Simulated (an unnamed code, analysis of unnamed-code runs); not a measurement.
## NiSO4 (Cmcm): a line between two O sites for an added hole

The cell holds 48 atoms: 8 Ni, 8 S and 32 O. Cell: a = 10.093 Å, b = 8.158 Å, c = 9.408 Å, α = 69.7°, β = 49.3°, γ = 61.0°. It derives from NiSO4 (space group Cmcm). Nearest the centre at fractional (0.338, 0.814, 0.304): S13 at 0.99 Å, O29 at 1.16 Å, O45 at 1.27 Å, O19 at 2.09 Å, O35 at 2.13 Å, O38 at 2.50 Å, Ni2 at 2.59 Å, O23 at 2.94 Å. The cell carries charge +1.

* method: plane-wave PAW DFT, PBEsol+U; relaxation of all atoms of a supercell at fixed charge in a uniform background; PAW set soft_1 (and 3 further levels or steps)
* program: the unnamed code and analysis of the unnamed code runs 0.2.0
* settings of one run: cutoff 420 eV, 1×1×1 k-mesh, smearing width 0.01 eV, sites (44, 28), host order antiferromagnetic in the unit cell, high spin, PAW set soft 1, cell from the host's, relaxed in a run of its own, Hubbard terms Ni d U_eff 5 eV; O p U_eff 6 eV
* cost: 14 runs, 2.7 min in all on 4 threads of AMD EPYC 9B45 (Zen 5), shared host (the runs of this entry)
* notes: The cell carries charge +1 in a uniform background. The run is spin-polarised, with a total moment of 1.00 μB a cell (absolute 16.71). One k-point samples the zone, so gaps and level spacings can miss the band edges. A straight line need not be the lowest path, so the true barrier at this U can be lower, or higher if the ends can still break their symmetry; the top can also fall between the computed points, which would raise it. The magnetic order was assumed and need not be the ground state. The total moment is locked, so a carrier of the other spin direction was not tried. Keep in mind: sampling at the zone centre alone can move energies of charged and open-shell states by tenths of an eV or more in cells of this size; the images are only 8.2 Å apart; gap and trapping depend on the U chosen (Ni d 5.0 eV, O p 6.0 eV).
* barrier forward: 0.54 eV
* barrier backward: 0.23 eV
* distance of the two sites without the carrier: 2.38 Å
* carrier at the midpoint: on one site

On this line the hole must cross 0.54 eV to hop 2.38 Å; the second site lies 0.31 eV higher, and the way back costs 0.23 eV. At the midpoint the lowest state found keeps the carrier on one site, so the two localised curves cross in a cusp. This suggests weak coupling and a hop slower than the barrier alone implies, though U itself penalises the shared state. The start with the carrier shared fell onto one site.

[Hosts, paths, dates, database ids (printed as entryN), source tags and the programs' standing remarks are cut or masked in the printed files.]
